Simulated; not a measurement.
## NbPO5 (P4/nmm): V_O (site 2), q = −1

One charge state (−1) of a vacancy in NbPO5 (P4/nmm), run in a cell of 56 host atoms with 1 O taken out.

Main program and level: unnamed code; plane-wave PAW DFT, PBEsol; relaxation and single points of a defect supercell at fixed charge in a uniform background.

### 1. The structure

The cell holds 55 atoms: 8 Nb, 8 P and 39 O. Cell: a = 9.119 Å, b = 9.119 Å, c = 8.146 Å, α = 90.0°, β = 90.0°, γ = 90.0°. It derives from NbPO5 (space group P4/nmm). Nearest the centre at fractional (0.250, 0.250, 0.606): Nb3 at 1.77 Å, Nb31 at 2.30 Å, O19 at 2.82 Å, O9 at 2.82 Å, O17 at 2.82 Å, O11 at 2.82 Å, O46 at 2.84 Å, O37 at 2.84 Å. The cell carries charge −1.

Coordinates:

```xyz
55
Lattice="6.4483 6.4483 0.0000 -6.4483 6.4483 0.0000 0.0000 0.0000 8.1461" Properties=species:S:1:pos:R:3 pbc="T T T"
Nb   -3.2242    6.4483    0.9018
Nb    3.2242    6.4483    0.9018
Nb    0.0000    3.2242    3.1712
Nb    0.0000    9.6725    3.1712
P     0.0000    0.0000    2.0365
P     0.0000    6.4483    2.0365
P    -3.2242    3.2242    2.0365
P     3.2242    3.2242    2.0365
O     0.0000    5.1904    2.9175
O     0.0000   11.6387    2.9175
O     0.0000    1.2580    2.9175
O     0.0000    7.7063    2.9175
O     0.0000    3.2242    0.8671
O     0.0000    9.6725    0.8671
O    -3.2242    6.4483    3.2059
O     3.2242    6.4483    3.2059
O    -1.9662    3.2242    2.9175
O    -1.9662    9.6725    2.9175
O     1.9662    3.2242    2.9175
O     1.9662    9.6725    2.9175
O    -5.1904    6.4483    1.1555
O     1.2580    6.4483    1.1555
O    -3.2242    8.4145    1.1555
O     3.2242    8.4145    1.1555
O    -3.2242    4.4821    1.1555
O     3.2242    4.4821    1.1555
O    -1.2580    6.4483    1.1555
O     5.1904    6.4483    1.1555
Nb   -3.2242    6.4483    4.9749
Nb    3.2242    6.4483    4.9749
Nb    0.0000    3.2242    7.2443
Nb    0.0000    9.6725    7.2443
P     0.0000    0.0000    6.1096
P     0.0000    6.4483    6.1096
P    -3.2242    3.2242    6.1096
P     3.2242    3.2242    6.1096
O     0.0000    5.1904    6.9906
O     0.0000   11.6387    6.9906
O     0.0000    1.2580    6.9906
O     0.0000    7.7063    6.9906
O     0.0000    9.6725    4.9402
O    -3.2242    6.4483    7.2789
O     3.2242    6.4483    7.2789
O    -1.9662    3.2242    6.9906
O    -1.9662    9.6725    6.9906
O     1.9662    3.2242    6.9906
O     1.9662    9.6725    6.9906
O    -5.1904    6.4483    5.2285
O     1.2580    6.4483    5.2285
O    -3.2242    8.4145    5.2285
O     3.2242    8.4145    5.2285
O    -3.2242    4.4821    5.2285
O     3.2242    4.4821    5.2285
O    -1.2580    6.4483    5.2285
O     5.1904    6.4483    5.2285
```

Screening for the image-charge correction: ε∞ = (4.22, 4.22, 4.06), ε0 = (14.19, 14.19, 7.81), computed on the host (DFPT, PBEsol).

The cell's shortest repeat is 8.1 Å.

The total moment is held at 1 μB.

### 2. Geometry, PBEsol

Each atom starts 0.03 Å or so off its site in a random direction: a symmetric start keeps its symmetry, and would miss off-centre moves and Jahn–Teller distortions. Forces are taken at one point at (¼, ¼, ¼). The cell holds 1 electron more than the neutral one, with a uniform background that keeps it neutral on the whole. The electron count is odd, so at least one spin is unpaired; this run locks the moment at 1 μB.

The input, qm1_M1.relax/input.yaml:

```yaml
crystal:
  lattice:
    - [6.44834436, 6.44834436, 0.0]
    - [-6.44834436, 6.44834436, 0.0]
    - [0.0, 0.0, 4.07303905]
  atoms:
    - { symbol: Nb, position: [0.25, 0.75, 0.22141392] }
    - { symbol: Nb, position: [0.75, 0.25, 0.22141392] }
    - { symbol: Nb, position: [0.25, 0.25, 0.77858608] }
    - { symbol: Nb, position: [0.75, 0.75, 0.77858608] }
    - { symbol: P, position: [0.0, 0.0, 0.5] }
    - { symbol: P, position: [0.5, 0.5, 0.5] }
    - { symbol: P, position: [0.0, 0.5, 0.5] }
    - { symbol: P, position: [0.5, 0.0, 0.5] }
    - { symbol: O, position: [0.40245816, 0.40245816, 0.71630465] }
    - { symbol: O, position: [0.90245816, 0.90245816, 0.71630465] }
    - { symbol: O, position: [0.09754184, 0.09754184, 0.71630465] }
    - { symbol: O, position: [0.59754184, 0.59754184, 0.71630465] }
    - { symbol: O, position: [0.25, 0.25, 0.2128988] }
    - { symbol: O, position: [0.75, 0.75, 0.2128988] }
    - { symbol: O, position: [0.25, 0.75, 0.7871012] }
    - { symbol: O, position: [0.75, 0.25, 0.7871012] }
    - { symbol: O, position: [0.09754184, 0.40245816, 0.71630465] }
    - { symbol: O, position: [0.59754184, 0.90245816, 0.71630465] }
    - { symbol: O, position: [0.40245816, 0.09754184, 0.71630465] }
    - { symbol: O, position: [0.90245816, 0.59754184, 0.71630465] }
    - { symbol: O, position: [0.09754184, 0.90245816, 0.28369535] }
    - { symbol: O, position: [0.59754184, 0.40245816, 0.28369535] }
    - { symbol: O, position: [0.40245816, 0.90245816, 0.28369535] }
    - { symbol: O, position: [0.90245816, 0.40245816, 0.28369535] }
    - { symbol: O, position: [0.09754184, 0.59754184, 0.28369535] }
    - { symbol: O, position: [0.59754184, 0.09754184, 0.28369535] }
    - { symbol: O, position: [0.40245816, 0.59754184, 0.28369535] }
    - { symbol: O, position: [0.90245816, 0.09754184, 0.28369535] }
  supercell: [1, 1, 2]
  defects: [{ vacancy: 40 }]
total_charge: -1
basis:
  ecutwfc: 420
  xc_grid: 2
hamiltonian:
  xc: pbesol
kpoints:
  mp_grid: { grid: [1, 1, 1], shift: [0.25, 0.25, 0.25] }
magnetization:
  spin_polarized: true
  initial_magnetization: 1
  spin_locking: { lock_magnetization: hard }
scf:
  occupations: { method: fixed }
  max_iter: 80
output:
  forces: true
  charged_corrections: { epsilon: [4.22, 4.22, 4.06], static_epsilon: [14.19, 14.19, 7.81] }
relax:
  f_tol: 0.02
  max_steps: 80
  random_displacement: { amplitude: 0.03, seed: 8711 }
checkpoint:
  write: "../qm1_M1.relax.run"
  compress: false
  write_wavefunctions: true
  write_every: 100000
```

Command:

```console
$ dft run input.yaml --threads 2 --pin off --max-ram 3768MiB --backend cpu --events-out ev --progress --plain --runs-dir out
```

Numbers of over 12 decimals in the logs are rounded to 6 here.

The program printed:

```text
[... repeated set-up lines and file paths are left out, and long positions are rounded to six places ...]
Engine: dft, aarch64-unknown-linux-gnu
Pseudopotentials: kind: paw
Pseudopotential: Nb, paw, valence charge 13, recommended cutoff 420 eV (normal), Nb.paw
Pseudopotential: P, paw, valence charge 5, recommended cutoff 420 eV (normal), P.paw
Pseudopotential: O, paw, valence charge 6, recommended cutoff 420 eV (normal), O.paw
Functional definition: PBEsol
  exchange = pbesol_x
  correlation = pbesol_c
Crystal: 55 atoms, lattice volume = 677.447 Å³
Basis set: ecut = 420 eV, 13311 PW (Γ), exchange–correlation on 128×128×120 points (8 copies of the dense FFT grid, shifted against one another)
Bands: 245, of which v1, the nominal top of the filled ones, is band 190 counted from 1 (189 counted from 0)
Symmetry: 1 space group operations
k-points: 1
Non-local potential: Nb, projectors of the file, l = 0: 3, l = 1: 2, l = 2: 2, l = 3: 1
Non-local potential: P, projectors of the file, l = 0: 2, l = 1: 2, l = 2: 2
Non-local potential: O, projectors of the file, l = 0: 2, l = 1: 2, l = 2: 1
PAW form: soft (Blöchl's): semilocal exchange-correlation on the pseudo side does not see the compensation charge
PAW frozen core: Nb, regenerated for the run's functional, and the local potential with it (the file was generated under x = pbe(κ = 0.804, μ = 0.219515), c = pbe(β = 0.066725))
PAW frozen core: P, regenerated for the run's functional, and the local potential with it (the file was generated under x = pbe(κ = 0.804, μ = 0.219515), c = pbe(β = 0.066725))
PAW frozen core: O, regenerated for the run's functional, and the local potential with it (the file was generated under x = pbe(κ = 0.804, μ = 0.219515), c = pbe(β = 0.066725))
PAW one-centre angular grid: Nb, 590 points (default); XC on 64 Gauss nodes
PAW one-centre angular grid: P, 110 points (default); XC on 64 Gauss nodes
PAW one-centre angular grid: O, 110 points (default); XC on 64 Gauss nodes
Initial density: superposition of atomic densities (chi_scale 0.1, normalization cell, long waves kept (reshape's long-wave potential 0.17 eV rms))
Starting moments: Σ|m| = 1 μB on 55 of 55 sites
Initial wavefunctions: pseudopotential atomic-orbital guess
Functional: x = pbesol(κ = 0.804, μ = 0.123457), c = pbesol(β = 0.046)
SCF iter   1: F=—  HF=-63798.490297 eV  |F-HF|=—  |Δ(HF+E_count)|=         —  Δρ=4.95e-2 (↑4.95e-2 ↓4.92e-2)  dr2=6.53e1  dr2_m=2.86e-1  M=1.000 μB ∫|m|=1.058 μB  β_m=0.30  ethr=3.10e-3  ⟨swp⟩=6.0  Hψ=1512  notcnv=0  defer=104
preconditioner: auto → Resta (q_TF=auto, 2.477 Å⁻¹)  ε∞=4.3  [insulator: Δε(μ)=0.075 eV  Ē_g=14.003 eV  n_scr=162 (ndim 8)  ℏωp=25.3 eV  f_vac=0.004  ε∞_Penn≈4.3]
spin=Collinear: Resta preconditioning applied to the charge; magnetization (m = ρ↑ − ρ↓) channel mixes plain (no charge-response kernel on spin).
SCF iter   2: F=—  HF=-63786.361807 eV  |F-HF|=—  |Δ(HF+E_count)|=    1.21e1  Δρ=2.79e-2 (↑2.79e-2 ↓2.67e-2)  dr2=1.92e1  dr2_m=1.15e-1  M=1.000 μB ∫|m|=1.051 μB  β_m=0.40  ethr=3.10e-3  ⟨swp⟩=3.5  Hψ=843  notcnv=0  defer=102
SCF iter   3: F=—  HF=-63784.170088 eV  |F-HF|=—  |Δ(HF+E_count)|=    2.19e0  Δρ=2.07e-2 (↑2.07e-2 ↓1.60e-2)  dr2=1.10e1  dr2_m=2.13e-1  M=1.000 μB ∫|m|=1.114 μB  β_m=0.41  ethr=3.10e-3  ⟨swp⟩=4.0  Hψ=1176  notcnv=0  defer=106
SCF iter   4: F=—  HF=-63783.261351 eV  |F-HF|=—  |Δ(HF+E_count)|=   9.09e-1  Δρ=1.48e-2 (↑1.48e-2 ↓1.48e-2)  dr2=1.25e1  dr2_m=7.94e-2  M=1.000 μB ∫|m|=1.103 μB  β_m=0.47  ethr=2.89e-3  ⟨swp⟩=3.5  Hψ=949  notcnv=0  defer=99
SCF iter   5: F=—  HF=-63783.288154 eV  |F-HF|=—  |Δ(HF+E_count)|=   2.68e-2  Δρ=1.08e-2 (↑1.08e-2 ↓7.60e-3)  dr2=3.64e0  dr2_m=9.64e-2  M=1.000 μB ∫|m|=1.246 μB  β_m=0.44  ethr=2.89e-3  ⟨swp⟩=2.5  Hψ=830  notcnv=0  defer=104
SCF iter   6: F=—  HF=-63783.190967 eV  |F-HF|=—  |Δ(HF+E_count)|=   9.72e-2  Δρ=7.97e-3 (↑7.97e-3 ↓6.01e-3)  dr2=1.86e0  dr2_m=1.00e-1  M=1.000 μB ∫|m|=1.767 μB  β_m=0.51  ethr=9.62e-4  ⟨swp⟩=3.0  Hψ=435  notcnv=0  defer=106
SCF iter   7: F=—  HF=-63783.168714 eV  |F-HF|=—  |Δ(HF+E_count)|=   2.23e-2  Δρ=6.30e-3 (↑5.72e-3 ↓6.30e-3)  dr2=1.18e0  dr2_m=9.31e-2  M=1.000 μB ∫|m|=2.355 μB  β_m=0.76  ethr=4.90e-4  ⟨swp⟩=4.0  Hψ=421  notcnv=0  defer=106
SCF iter   8: F=—  HF=-63783.224405 eV  |F-HF|=—  |Δ(HF+E_count)|=   5.57e-2  Δρ=5.72e-3 (↑4.03e-3 ↓5.72e-3)  dr2=1.16e0  dr2_m=5.35e-2  M=1.000 μB ∫|m|=2.439 μB  β_m=0.73  ethr=3.10e-4  ⟨swp⟩=3.0  Hψ=586  notcnv=0  defer=104
SCF iter   9: F=—  HF=-63783.171106 eV  |F-HF|=—  |Δ(HF+E_count)|=   5.33e-2  Δρ=5.50e-3 (↑2.61e-3 ↓5.50e-3)  dr2=6.14e-1  dr2_m=5.31e-2  M=1.000 μB ∫|m|=2.597 μB  β_m=0.61  ethr=3.05e-4  ⟨swp⟩=3.5  Hψ=843  notcnv=0  defer=105
SCF iter  10: F=—  HF=-63783.141746 eV  |F-HF|=—  |Δ(HF+E_count)|=   2.94e-2  Δρ=3.22e-3 (↑1.78e-3 ↓3.22e-3)  dr2=2.90e-1  dr2_m=1.76e-2  M=1.000 μB ∫|m|=2.655 μB  β_m=0.62  ethr=1.62e-4  ⟨swp⟩=3.0  Hψ=563  notcnv=0  defer=104
SCF iter  11: F=—  HF=-63783.135946 eV  |F-HF|=—  |Δ(HF+E_count)|=   5.80e-3  Δρ=2.89e-3 (↑1.22e-3 ↓2.89e-3)  dr2=1.43e-1  dr2_m=1.72e-2  M=1.000 μB ∫|m|=2.716 μB  β_m=0.57  ethr=7.65e-5  ⟨swp⟩=4.0  Hψ=734  notcnv=0  defer=105
SCF iter  12: F=—  HF=-63783.141219 eV  |F-HF|=—  |Δ(HF+E_count)|=   5.27e-3  Δρ=7.14e-3 (↑7.27e-4 ↓7.14e-3)  dr2=8.52e-1  dr2_m=7.68e-2  M=1.000 μB ∫|m|=2.883 μB  β_m=0.49  ethr=3.78e-5  ⟨swp⟩=3.0  Hψ=437  notcnv=0  defer=107  recentre
SCF iter  13: F=—  HF=-63783.139817 eV  |F-HF|=—  |Δ(HF+E_count)|=   1.40e-3  Δρ=3.54e-3 (↑6.72e-4 ↓3.54e-3)  dr2=1.83e-1  dr2_m=2.30e-2  M=1.000 μB ∫|m|=2.789 μB  β_m=0.44  ethr=3.78e-5  ⟨swp⟩=3.0  Hψ=408  notcnv=0  defer=107
SCF iter  14: F=—  HF=-63783.149947 eV  |F-HF|=—  |Δ(HF+E_count)|=   1.01e-2  Δρ=3.50e-3 (↑6.26e-4 ↓3.50e-3)  dr2=2.14e-1  dr2_m=1.88e-2  M=1.000 μB ∫|m|=2.812 μB  β_m=0.35  ethr=3.78e-5  ⟨swp⟩=3.5  Hψ=455  notcnv=0  defer=107
SCF iter  15: F=—  HF=-63783.146781 eV  |F-HF|=—  |Δ(HF+E_count)|=   3.17e-3  Δρ=3.03e-3 (↑4.78e-4 ↓3.03e-3)  dr2=1.51e-1  dr2_m=1.51e-2  M=1.000 μB ∫|m|=2.815 μB  β_m=0.43  ethr=3.78e-5  ⟨swp⟩=2.0  Hψ=517  notcnv=0  defer=107
SCF iter  16: F=—  HF=-63783.145875 eV  |F-HF|=—  |Δ(HF+E_count)|=   9.06e-4  Δρ=2.42e-3 (↑6.57e-4 ↓2.42e-3)  dr2=9.82e-2  dr2_m=9.63e-3  M=1.000 μB ∫|m|=2.818 μB  β_m=0.71  ethr=3.78e-5  ⟨swp⟩=3.0  Hψ=397  notcnv=0  defer=104
SCF iter  17: F=—  HF=-63783.141856 eV  |F-HF|=—  |Δ(HF+E_count)|=   4.02e-3  Δρ=2.17e-3 (↑7.52e-4 ↓2.17e-3)  dr2=9.06e-2  dr2_m=7.34e-3  M=1.000 μB ∫|m|=2.828 μB  β_m=0.06  ethr=2.59e-5  ⟨swp⟩=3.5  Hψ=616  notcnv=0  defer=107
[...]
relax step  14: F+E_penalty+E_count = -63784.33524114 eV  Δ(F+E_penalty+E_count) = -6.226e-3 eV  max|allowed force component| = 7.243e-2 eV/Å  Δτ_max = 0.0844 Å  (13 SCF iters, dr2 threshold 1.19e-6 eV, accepted)
relax step  15: F+E_penalty+E_count = -63784.31422631 eV  Δ(F+E_penalty+E_count) = +2.101e-2 eV  max|allowed force component| = 1.943e-1 eV/Å  Δτ_max = 0.1223 Å  (14 SCF iters, dr2 threshold 3.31e-6 eV, rejected (line search))
relax step  16: F+E_penalty+E_count = -63784.34622731 eV  Δ(F+E_penalty+E_count) = -1.099e-2 eV  max|allowed force component| = 5.928e-2 eV/Å  Δτ_max = 0.0612 Å  (17 SCF iters, accepted)
relax step  17: F+E_penalty+E_count = -63784.34543833 eV  Δ(F+E_penalty+E_count) = +7.890e-4 eV  max|allowed force component| = 1.081e-1 eV/Å  Δτ_max = 0.0533 Å  (14 SCF iters, dr2 threshold 2.35e-6 eV, rejected (line search))
relax step  18: F+E_penalty+E_count = -63784.34990376 eV  Δ(F+E_penalty+E_count) = -3.676e-3 eV  max|allowed force component| = 5.166e-2 eV/Å  Δτ_max = 0.0267 Å  (16 SCF iters, accepted)
relax step  19: F+E_penalty+E_count = -63784.35052102 eV  Δ(F+E_penalty+E_count) = -6.173e-4 eV  max|allowed force component| = 3.578e-2 eV/Å  Δτ_max = 0.0273 Å  (10 SCF iters, dr2 threshold 1.79e-6 eV, accepted)
relax step  20: F+E_penalty+E_count = -63784.35099879 eV  Δ(F+E_penalty+E_count) = -4.778e-4 eV  max|allowed force component| = 1.987e-2 eV/Å  Δτ_max = 0.0091 Å  (9 SCF iters, dr2 threshold 6.14e-7 eV, accepted)
iter 1 solved again at ethr=5.79e-11 eV; its pass at ethr=3.10e-3 eV (dr2=2.20e-7 eV) is discarded
SCF iter   1: F=—  HF=-63784.350999 eV  |F-HF|=—  |Δ(HF+E_count)|=         —  Δρ=3.35e-6 (↑2.75e-6 ↓3.35e-6)  dr2=2.21e-7  dr2_m=6.96e-9  M=1.000 μB ∫|m|=2.908 μB  β_m=0.30  ethr=5.79e-11  ⟨swp⟩=1.0  Hψ=1130  notcnv=0  defer=106
SCF iter   2: F=—  HF=-63784.350999 eV  |F-HF|=—  |Δ(HF+E_count)|=   3.68e-8  Δρ=2.41e-6 (↑2.07e-6 ↓2.41e-6)  dr2=1.21e-7  dr2_m=3.64e-9  M=1.000 μB ∫|m|=2.908 μB  β_m=0.35  ethr=5.79e-11  ⟨swp⟩=2.0  Hψ=532  notcnv=0  defer=106
iter 3 did not close the SCF: its close was put off for a magnetic moment that had not settled (scf_convergence_deferred on its scf_iter line)
SCF iter   3: F=-63784.350999 eV  HF=-63784.350999 eV  |F-HF|=1.48e-8  |Δ(HF+E_count)|=   3.00e-8  Δρ=1.91e-6 (↑1.54e-6 ↓1.91e-6)  dr2=8.61e-8  dr2_m=2.64e-9  M=1.000 μB ∫|m|=2.908 μB  β_m=0.47  ethr=2.64e-11  ⟨swp⟩=3.5  Hψ=941  notcnv=0
SCF iter   4: F=—  HF=-63784.350999 eV  |F-HF|=—  |Δ(HF+E_count)|=   5.97e-8  Δρ=4.05e-6 (↑6.63e-7 ↓4.05e-6)  dr2=3.29e-7  dr2_m=2.30e-8  M=1.000 μB ∫|m|=2.908 μB  β_m=0.32  ethr=2.27e-11  ⟨swp⟩=2.5  Hψ=602  notcnv=0  defer=106  recentre
SCF iter   5: F=-63784.350999 eV  HF=-63784.350999 eV  |F-HF|=1.10e-8  |Δ(HF+E_count)|=   6.64e-9  Δρ=9.47e-7 (↑4.51e-7 ↓9.47e-7)  dr2=1.77e-8  dr2_m=1.02e-9  M=1.000 μB ∫|m|=2.908 μB  ethr=2.27e-11  ⟨swp⟩=2.0  Hψ=1270  notcnv=0
SCF 21 converged in 5 iterations: F = -63784.350999 eV  dr2 = 1.77e-8
relax step  21: F+E_penalty+E_count = -63784.35099888 eV  Δ(F+E_penalty+E_count) = -8.947e-8 eV  max|allowed force component| = 1.989e-2 eV/Å  Δτ_max = 0.0000 Å  (5 SCF iters, accepted)
NSCF: frozen V_eff on 1 k-points
the band table was solved once a step of the walk had ended and its energy, with any forces and stress, was formed, with the checks that follow a solve (2309 applications of the Hamiltonian). They found nothing against the state; [...]
SCF converged after 5 iterations
Magnetization: 1.0000 μB (190.0000 up, 189.0000 down)
Absolute magnetization: 2.9199 μB (∫|ρ↑−ρ↓|, with the PAW one-centre terms)
Spin contamination: 0.7968 ħ² per cell (⟨S²⟩ above its minimum at these occupations)
Per-site moments (μB) at R_I (Å): [(-0.056641, 0.732807), (-0.074652, 0.732964), (0.442233, 0.766314), [... 52 left out ...]
Free energy (F): -63784.350999 eV
Harris-Foulkes:  -63784.350999 eV  (|F-HF|=1.10e-8)
Internal energy: -63784.350999 eV  (E = F + TS)
E sigma→0 (E₀):  -63784.350999 eV
Fermi energy:    8.969447 (↑ 8.531583, ↓ 8.969447) eV
--- Per-component energies (eV) ---
  E_band       = -2397.011149
  E_kinetic    = 10664.383264
  E_local      = -25901.383928  (includes V_loc(G=0)·N_el)
  E_nonlocal   = 3077.188079
  E_hartree    = 8972.086425
  E_xc         = -4738.502996
  E_vxc        = -5847.379022  (∫ρ·V_xc dr)
  E_paw        = -34525.254444  (= ΣΔE_a)
  E_vpaw       = -2334.090250  (= ΣTr[D̂ρ^β])
  E_aug_tail   = 0.096588  (compensation charges beyond the density's cutoff)
  E_ewald      = -21336.218656
  E_core_change = 3.254668  (= ΣΔE_core)
  E_smearing   = -0.000000  (= −TS)
  E_closure    = 0.000000  (closes the sum)
  E_deformation_potential = -14.126305  (in the stress; not in F)
  Σ components = -63784.350999   (vs F -63784.350999, Δ=0.00e0)
--- Forces (eV/Å), atoms counted from 1 ---
  atom   1  Nb    -0.01431485    -0.00625001     0.00550692
  atom   2  Nb     0.00729091     0.00747722     0.00050764
  atom   3  Nb     0.00472983    -0.00298078     0.00950912
  [... 5 atoms left out ...]
  atom   9  O      0.00040606     0.01131491    -0.00099820
  [... 1 atom left out ...]
  atom  11  O     -0.00580695    -0.00764241    -0.00168709
  [... 5 atoms left out ...]
  atom  17  O     -0.00624933    -0.00546640    -0.00066177
  [... 1 atom left out ...]
  atom  19  O      0.01074700     0.00313969    -0.00351776
  [... 11 atoms left out ...]
  atom  31  Nb     0.00467660     0.00261117    -0.00016405
  [... 5 atoms left out ...]
  atom  37  O      0.00134277    -0.00645004    -0.00684689
  [... 1 atom left out ...]
  atom  39  O      0.00195841    -0.01055728    -0.00928623
  [... 4 atoms left out ...]
  atom  44  O     -0.00768742     0.00209234    -0.00763491
  [... 1 atom left out ...]
  atom  46  O      0.00553111     0.00563228    -0.00279290
  [... 9 atoms left out ...]
  max |Σ_I F_I| component: 2.70e-5 eV/Å
--- Charged-cell corrections in eV (Makov–Payne, q = -1.000 e, ε = [14.190, 14.190, 7.810]) ---
  F (periodic)     = -63784.350999  (uncorrected; the corrections below are reported, never added to it)
  E_corr1          = +0.197623  (monopole, q²α_M/2ε̄L, of the cell on which ε is isotropic)
  F Makov-Payne    = -63784.153376  (F + E_corr1; no measured alignment; for a localised charge, not one spread in a band: unchecked)
  no potential alignment in this run, which stands beside a crystal: run the host's input off dft write-host-input, and read the two finished runs by dft place-levels (neither reads a slab, a wire or a sheet, whose cell leaves a vacuum)
--- Band table (eV) ---
  k-point 0 ↑: bands = ["-48.9724", "-48.9053", "-48.6999", "-48.6883", [... 237 left out ...] "15.5580", "15.5587", "15.6237", "15.7100"]
  k-point 0 ↓: bands = ["-48.9827", "-48.9439", "-48.7910", "-48.7754", [... 237 left out ...] "15.5552", "15.5586", "15.6343", "15.7184"]
--- Relaxed structure (21 steps of the walk, 16 accepted, 0 SCFs on fresh bases) ---
  F+E_penalty+E_count = -63784.35099888 eV   max|allowed force component| = 1.989e-2 eV/Å
  atoms:
    - { symbol: Nb, position: [0.250324, 0.748818, 0.112298] }
    - { symbol: Nb, position: [0.749573, 0.249911, 0.112259] }
    - { symbol: Nb, position: [0.249160, 0.248946, 0.342032] }
    [... 5 atoms left out ...]
    - { symbol: O, position: [0.414280, 0.396099, 0.364402] }
    [... 1 atom left out ...]
    - { symbol: O, position: [0.086214, 0.103102, 0.363771] }
    [... 5 atoms left out ...]
    - { symbol: O, position: [0.102711, 0.413877, 0.366558] }
    [... 1 atom left out ...]
    - { symbol: O, position: [0.394751, 0.083790, 0.365888] }
    [... 11 atoms left out ...]
    - { symbol: Nb, position: [0.250393, 0.250774, 0.891228] }
    [... 5 atoms left out ...]
    - { symbol: O, position: [0.415677, 0.391112, 0.856467] }
    [... 1 atom left out ...]
    - { symbol: O, position: [0.086849, 0.111042, 0.854240] }
    [... 4 atoms left out ...]
    - { symbol: O, position: [0.110917, 0.414830, 0.851116] }
    [... 1 atom left out ...]
    - { symbol: O, position: [0.388614, 0.086098, 0.849804] }
    [... 9 atoms left out ...]
```

It took 17 min on 2 threads of Arm Neoverse V2, shared host; peak memory 2 GiB; 32 min of CPU time.

The steps of the relaxation:

```tsv
step	energy less that of the first step (eV)	largest force component (eV/Å)
1	0.0000	2.0578
2	-0.5768	1.1919
3	-0.8241	0.8663
4	-1.0148	1.0741
5	-0.9311	2.2394
6	-1.1440	0.5992
7	-1.1345	0.5342
8	-1.1749	0.2019
9	-1.1830	0.0730
10	-1.1730	0.1441
11	-1.1844	0.0355
12	-1.1848	0.0548
13	-1.1857	0.0435
14	-1.1920	0.0724
15	-1.1709	0.1943
16	-1.2030	0.0593
17	-1.2022	0.1081
18	-1.2066	0.0517
19	-1.2072	0.0358
20	-1.2077	0.0199
21	-1.2077	0.0199
```

Relaxation steps 5, 7, 10, 15, 17 were tried and not accepted.

The atoms that moved most (Å, from the sites as typed, ahead of the random displacement, the mean shift of all atoms taken out):

```tsv
atom	dx	dy	dz	length
Nb3	0.001	-0.015	-0.388	0.389
O50	0.184	0.002	-0.006	0.184
O52	-0.182	-0.009	-0.014	0.182
O46	-0.016	-0.166	-0.071	0.181
O44	0.006	0.163	-0.061	0.174
O39	-0.157	0.015	-0.035	0.161
O26	-0.158	-0.020	0.009	0.159
O37	0.158	0.009	-0.017	0.159
```

The largest force component ends at 0.0199 eV/Å, within the tolerance of 0.02 eV/Å. The energy fell by 1.21 eV, counted from the randomly displaced start.

The atoms nearest to the centre after the run:

```tsv
atom	distance (Å)
Nb3	2.154
Nb31	2.320
O46	2.786
O44	2.800
O17	2.803
O19	2.807
O39	2.810
O9	2.812
O11	2.817
O37	2.844
```

(Part 1 of 2 ends here.)

[Logs are printed without paths, hosts, clocks, repeated set-up lines and the standing remarks that a program may print on its own settings, such as how far it seeks lower states.]

[Hosts, paths, dates, database ids (printed as entryN), source tags and the programs' standing remarks are cut or masked in the printed files.]

[A defect's name tells the site on which it was built; relaxed atoms can leave that site.]

[For some hosts the program warned that the k-mesh of the response run may be too coarse for force constants and the static dielectric constant; such warnings are not shown here.]
